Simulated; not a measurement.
# V_N-Cd_Al in AlN (P6_3mc), charge 0, part 2 of 2

Aim: the structure, spin and electronic states of V_N-Cd_Al in AlN (P6_3mc) with charge 0. The model is a cell of 72 host atoms with 1 site emptied and Cd put on another atom's site.

Plane-wave PAW DFT, r2SCAN; relaxation and single points of a defect supercell.

So far: Starting point; Relaxation, r2SCAN.

## Step 3: Single point

Level of this step: plane-wave PAW DFT, r2SCAN; single point of a neutral defect supercell on the structure relaxed with r2SCAN; PAW set soft_1.

The relaxed structure is kept and the sampling changed to a 2×2×2 shifted mesh. This run also reports how far each state near the gap is spread.

The sampling is now a 2×2×2 shifted mesh.

The input, q0.point/input.yaml:

```yaml
crystal:
  checkpoint: "../q0.relax.run"
  host: checkpoint
basis:
  ecutwfc: 500
  xc_grid: 2
hamiltonian:
  xc: r2scan
  pseudopotentials: { kind: paw, paw: { folder: soft_1 } }
kpoints:
  mp_grid: { grid: [2, 2, 2], shift: [0.5, 0.5, 0.5] }
scf:
  occupations: { method: fermi_dirac, width: 0.01 }
  max_iter: 80
output:
  forces: true
  eigenvalues: true
  charged_corrections:
    epsilon: [4.49, 4.49, 4.72]
    static_epsilon: [8.15, 8.15, 9.65]
    defect_position: [0.666667, 0.5, 0.47]
  eigenstates: { localisation: true }
  populations: true
  band_densities: [{ bands: [v1, v1] }, { bands: [c1, c1] }]
  write_density: true
  write_potential: true
  volumetric_format: npy
  elf: true
checkpoint:
  read: "../q0.relax.run"
  write: "../q0.point.run"
  compress: false
  write_wavefunctions: false
  write_every: 100000
```

Launch:

```console
dft run input.yaml --threads 8 --pin off --max-ram 15073MiB --backend cpu --events-out ev --progress --plain --runs-dir out
```

Numbers of over 12 decimals in the logs are rounded to 6 here.

What it wrote:

```text
[...]
crystal.checkpoint: the structure is that of <dir>, a `relax` run, at its step 8: its result, under r2scan at a charge of 0 e; 71 atoms read, 0 with a starting moment; crystal.structure_sha256 for this input is
[...]
Crystal: 71 atoms, lattice volume = 748.907 Å³
Basis set: ecut = 500 eV, 18913 PW (Γ), exchange–correlation on 144×144×150 points (8 copies of the dense FFT grid, shifted against one another)
Bands: 221, of which v1, the nominal top of the filled ones, is band 150 counted from 1 (149 counted from 0)
Symmetry: 1 space group operations
[...]
k-points: 4 of 8 (time reversal used)
[...]
Stability of the state it starts from, as read at its close in the unpolarized treatment: not read negative (Ritz values of 1 − χ₀K, real part plus size of imaginary part, from 0.97 to 1.4, by its mixing steps under no symmetry)
[...]
SCF iter   7: F=-40760.940536 eV  HF=-40760.940536 eV  |F-HF|=8.21e-9  |Δ(HF+E_count)|=   3.41e-8  Δρ=1.69e-6  dr2=2.07e-8  dr2_τ=3.20e-9  ethr=3.33e-11  ⟨swp⟩=11.2  Hψ=4994  notcnv=0
SCF 1 converged in 7 iterations: F = -40760.940536 eV  dr2 = 2.07e-8
[...]
SCF converged after 7 iterations
Free energy (F): -40760.940536 eV
[...]
Internal energy: -40760.940536 eV  (E = F + TS)
E sigma→0 (E₀):  -40760.940536 eV
Fermi energy:    9.632001 eV
[...]
--- Forces (eV/Å), atoms counted from 1 ---
  atom   1  Al     0.03170116    -0.01050680    -0.05945762
  atom   2  Al    -0.04980966     0.04374113    -0.01299099
  [... 23 atoms left out ...]
  atom  26  Al     0.02064825     0.00324038     0.02203460
  [... 6 atoms left out ...]
  atom  33  Al     0.03242914    -0.01045589    -0.01143080
  atom  34  Al    -0.00080175     0.00871214    -0.03417111
  [... 1 atom left out ...]
  atom  36  Al     0.02732150    -0.01023012    -0.01211431
  [... 2 atoms left out ...]
  atom  39  N     -0.03849452     0.02215053     0.02337044
  [... 17 atoms left out ...]
  atom  57  Cd    -0.01612002     0.02716732    -0.02736235
  atom  58  N      0.06649510    -0.04372384     0.02581471
  atom  59  N     -0.03192070     0.01384349    -0.01539769
  [... 3 atoms left out ...]
  atom  63  N     -0.03728985     0.02559812     0.06353560
  [... 2 atoms left out ...]
  atom  66  N      0.01672666    -0.00283561     0.01906441
  [... 5 atoms left out ...]
  max |Σ_I F_I| component: 1.02e-2 eV/Å
--- Band table (eV) ---
[...]
[... further k-points left out ...]
--- Löwdin populations: 71 sites ---
  site symbol       q [e]
     0     Al      1.8600
     1     Al      1.8591
  [... 23 atoms left out ...]
    25     Al      2.1422
  [... 6 atoms left out ...]
    32     Al      2.0802
    33     Al      2.1420
  [... 1 atom left out ...]
    35     Al      1.9173
  [... 2 atoms left out ...]
    38      N      6.0645
  [... 17 atoms left out ...]
    56     Cd     18.5274
    57      N      6.1502
    58      N      6.0692
  [... 3 atoms left out ...]
    62      N      6.1418
  [... 2 atoms left out ...]
    65      N      6.1514
  [... 5 atoms left out ...]
  spilling = 0.008550 (of n_electrons = 300.000000)
--- Band densities, each state counted as filled ---
  window                                       electrons  max residual (eV)  cut levels
  bands: [v1, v1]                               2.000000             1.9e-9           0
  bands: [c1, c1]                               2.000000             2.2e-4           0
```

The job ended after 33 s (8 threads of Arm Neoverse V2, shared host; peak memory 4.1 GiB; 4.3 min of CPU time).

The column dr2 measures how far the density is from self-consistency, as an energy; F and HF (Harris–Foulkes) agree once it is small.

Under r2SCAN at a 2×2×2 shifted mesh the largest force component on this structure is 0.08 eV/Å.

States next to the filling edge at the first k-point, on the run's own zero (eigenstates.tsv). The participation number counts the atoms that a state is spread over, of 71; bands count from 0.

```csv
spin,band,energy (eV),occupation,participation,largest share on,share
both,144,6.619,2.00,40.7,N55,0.05
both,145,6.733,2.00,31.3,N58,0.09
both,146,6.766,2.00,33.0,N66,0.07
both,147,7.240,2.00,8.0,N58,0.28
both,148,7.424,2.00,9.5,N66,0.22
both,149,7.621,2.00,14.3,Cd57,0.15
both,150,11.660,0.00,12.1,Al33,0.17
both,151,11.758,0.00,12.0,Al34,0.17
both,152,12.164,0.00,14.0,Cd57,0.16
both,153,13.065,0.00,66.1,Al34,0.02
both,154,13.152,0.00,67.2,Al30,0.02
```

Under r2SCAN at the first k-point of a 2×2×2 shifted mesh, the highest filled state is spread over 14 of 71 atoms, and the lowest empty one, 4.04 eV above it, is spread over 12 of 71 atoms.

Löwdin populations of the atoms near the centre, and their excess over far atoms of the same element, which can also hold differences between inequivalent host sites (the log counts sites from 0):

```csv
atom,distance from the centre (Å),electrons,excess
Cd57,0.48,18.527,-
Al34,2.45,2.142,0.278
Al26,2.46,2.142,0.278
N66,2.51,6.151,0.080
N58,2.51,6.150,0.079
Al33,2.53,2.080,0.216
N63,2.53,6.142,0.071
N59,2.97,6.069,-0.002
```

Smooth density of the highest filled band in the ab plane at fractional z = 0.470, through the centre, with atoms of Al and N and Cd within 0.45 Å of it.

Values in units of 1e-2 Å⁻³, 13 rows by 16 columns, each cell a mean:
```
0.2 0.2 0.4 0.1 0.0 0.0 0.0 0.3 0.4 0.2 0.1 0.0 0.0 0.0 0.1 0.2
0.7 0.1 0.0 0.1 0.1 0.1 0.0 0.1 0.7 0.9 0.2 0.0 0.0 0.1 0.8 1.6
0.4 0.0 0.1 0.3 0.3 0.1 0.0 0.4 1.4 1.3 0.4 0.1 0.2 1.0 2.7 1.9
0.0 0.0 0.1 0.2 0.1 0.0 0.0 0.1 1.1 1.2 0.2 0.1 0.5 2.2 2.0 0.3
0.0 0.0 0.0 0.0 0.0 0.0 0.1 0.2 0.3 0.7 0.9 0.6 0.3 0.5 0.2 0.0
0.2 0.0 0.1 0.2 0.0 0.2 0.1 0.6 3.1 3.9 2.3 3.5 2.3 0.7 0.2 0.2
0.6 0.2 0.9 1.3 1.1 0.6 0.6 4.0 6.8 4.9 3.8 5.5 0.7 0.6 1.6 1.7
0.2 0.3 1.2 1.2 1.5 0.2 1.8 5.2 7.1 5.2 2.2 0.8 0.4 1.3 1.5 1.2
0.0 0.1 0.1 0.2 0.1 0.2 1.9 5.0 6.1 3.6 1.1 0.2 0.2 0.3 0.3 0.1
0.0 0.0 0.0 0.2 0.2 0.1 0.7 1.6 1.5 0.5 0.1 0.1 0.1 0.1 0.1 0.0
0.0 0.0 0.0 0.6 2.1 0.7 0.1 0.1 0.7 1.5 0.4 0.1 0.0 0.1 0.2 0.1
0.0 0.1 0.8 1.5 1.0 0.3 0.1 0.2 1.0 1.1 0.1 0.0 0.0 0.1 0.4 0.1
0.0 0.3 1.6 1.4 0.1 0.0 0.0 0.3 1.5 0.8 0.1 0.0 0.0 0.1 0.1 0.0
```
Columns run along a (9.3 Å), rows up along b (9.3 Å). Atoms in or near the plane, at fractional coordinates: Al at (0.11, 0.22), N at (0.23, 0.11), Al at (0.11, 0.55), N at (0.23, 0.44), Al at (0.11, 0.89), N at (0.22, 0.78), Al at (0.44, 0.21), N at (0.56, 0.11), Al at (0.44, 0.56), Al at (0.44, 0.89), N at (0.56, 0.78), Al at (0.78, 0.22), N at (0.89, 0.11), Cd at (0.72, 0.53) and more.

Smooth density of the lowest empty band in the ab plane at fractional z = 0.470, through the centre, with atoms of Al and N and Cd within 0.45 Å of it.

Ten steps, logarithmic in the rise over the least value, from '_' (0.00 × 1e-2 Å⁻³) to '@' (8.75 × 1e-2 Å⁻³), each cell a mean:
```
--====--::______________..::::::....__________..::--
====--::..______________..::::::..____________..::--
==--....________________..::--::..____________..--==
::..________....______..::----::..__________..::----
__________....________..::--------..____..--++++--..
__________....______......::++++::__......==****==..
__________....__________..====--..::::::..--++==::__
______________________..::::::::--==----::....______
____________________......::==++++++====++++--..____
________________........::==++**++====**####==..____
________..____..........==****++==++%%@@%%**--______
..............--::..--==**##**==--%%@@%%**--........
::::......::====::--**######**----####==::..----::::
::::......==**----**##%%%%##**==::--::....::==--==--
::..____::==--::++##%%%%%%%%##++--::::..::--::----::
..____..::....==**##%%@@@@%%##**==--::........::::::
____________::==**##%%@@%%%%##**==::....______......
__________..::==++######****++==::....______________
____________....--++++--------....__________________
________..--====::..::::::..::--::____________....__
______..--++##++--........--====..__________......__
________::--==--::........::--::..__________..::..__
........................__..::::....________::..____
::------::________..______::::::....______________..
```
Columns run along a (9.3 Å), rows up along b (9.3 Å). Atoms in or near the plane, at fractional coordinates: Al at (0.11, 0.22), N at (0.23, 0.11), Al at (0.11, 0.55), N at (0.23, 0.44), Al at (0.11, 0.89), N at (0.22, 0.78), Al at (0.44, 0.21), N at (0.56, 0.11), Al at (0.44, 0.56), Al at (0.44, 0.89), N at (0.56, 0.78), Al at (0.78, 0.22), N at (0.89, 0.11), Cd at (0.72, 0.53) and more.

Valence density in the ab plane at fractional z = 0.470, through the centre, with atoms of Al and N and Cd within 0.45 Å of it. It is the smooth field of the valence electrons, not physical close to the nuclei.

Ten steps, logarithmic in the rise over the least value, from '_' (0 e/Å³) to '@' (17 e/Å³), each cell a mean:
```
____..........________........________..........____
....______..........________..........______........
::..____..::::::::::______..::::::::..______::------
--..__..::======--::____..--==++==--..____::==++++==
::....::==++**++--::....--==****==--......--++**++==
..__..--++**++==::....::--++**++--::....::==++++==::
____..--==++==::..____::--++++--::____..::--==--::..
____..::----::..______::------::______..::::::..____
____....::....______......::....__..::--==--::______
..________..........________......--**####++::______
::..____..::::--::::________....--**@@@@%%++::..::::
::..__..::======--::..____....::==%%@@@@##--::--==--
::....::==++**++--::..__......::++##%%##==::==++++==
......--==****==::..______....::--++==--::--++**++--
____..--==++==::..________......::::....::==++++--::
____..::----::..________........______..::------::__
____....::....____________....________....::::..____
....______..........________..........______........
::..____..::::--::::..____..::::::::..______..::::::
::..__..::======--::____..--======--..____::--======
::....::==++**++--::....--==****==--......--++**++==
..__..--++****==::....::--++**++--::....::==****++--
____..--==++==::..____::--++++--::____..::==++==--..
____..::----::..______::------..______..::----::..__
```
Columns run along a (9.3 Å), rows up along b (9.3 Å). Atoms in or near the plane, at fractional coordinates: Al at (0.11, 0.22), N at (0.23, 0.11), Al at (0.11, 0.55), N at (0.23, 0.44), Al at (0.11, 0.89), N at (0.22, 0.78), Al at (0.44, 0.21), N at (0.56, 0.11), Al at (0.44, 0.56), Al at (0.44, 0.89), N at (0.56, 0.78), Al at (0.78, 0.22), N at (0.89, 0.11), Cd at (0.72, 0.53) and more.

From the caveats of place-levels on the r2SCAN run of this state at a 2×2×2 shifted mesh, each cut to its opening words:

- charge 0: the far atoms show a dipole or second moment of the defect's charge, for which the correction takes or leaves out 0.082 eV: further moments aren't read, and [...]

## Step 4: What came out

| Item | Value |
| --- | --- |
| charge | 0 |
| total moment | none, the run has no spin polarisation |
| energy gained in the first finished relaxation of this state as set up | 5.10 eV, from the randomly displaced start |
| largest displacement from the ideal sites | 0.46 Å |
| atoms nearest to the centre | Cd 0.48, Al 2.45, Al 2.46, N 2.51, N 2.51, Al 2.53, N 2.53 Å |
| highest filled state at the first k-point | spread over 14 of 71 atoms |
| lowest empty state at the first k-point | 4.04 eV above it, spread over 12 of 71 atoms |

What this shows: At charge 0 the cell relaxes by 5.10 eV from its start (a figure that depends in part on that start) in its first finished relaxation; after the last one (r2SCAN) atoms stand up to 0.46 Å from the ideal sites; at the first k-point the highest filled state is spread over 14 of 71 atoms and the lowest empty one lies 4.04 eV above it. place-levels (r2SCAN) holds charge 0 at 0 μB (lowest) and 2 μB (3.11 eV over the lowest), and puts (+1/0) at 0.59 eV and (0/−1) at 4.30 eV above the valence top, with a gap of 4.88 eV. The energy fell by 5.102 eV from the randomly displaced start; against the sites as typed, Cd57 ends farthest off, by 0.46 Å, once the mean shift is taken out. What this leaves open: r2SCAN makes the gap too small and tends to spread out bound carriers; spin–orbit coupling, which can matter with heavy atoms, is left out.

[Logs are printed without paths, hosts, clocks, repeated set-up lines and the standing remarks that a program may print on its own settings, such as how far it seeks lower states.]

[Hosts, paths, dates, database ids (printed as entryN), source tags and the programs' standing remarks are cut or masked in the printed files.]

[A defect's name tells the site on which it was built; relaxed atoms can leave that site.]

[For some hosts the program warned that the k-mesh of the response run may be too coarse for force constants and the static dielectric constant; such warnings are not shown here.]
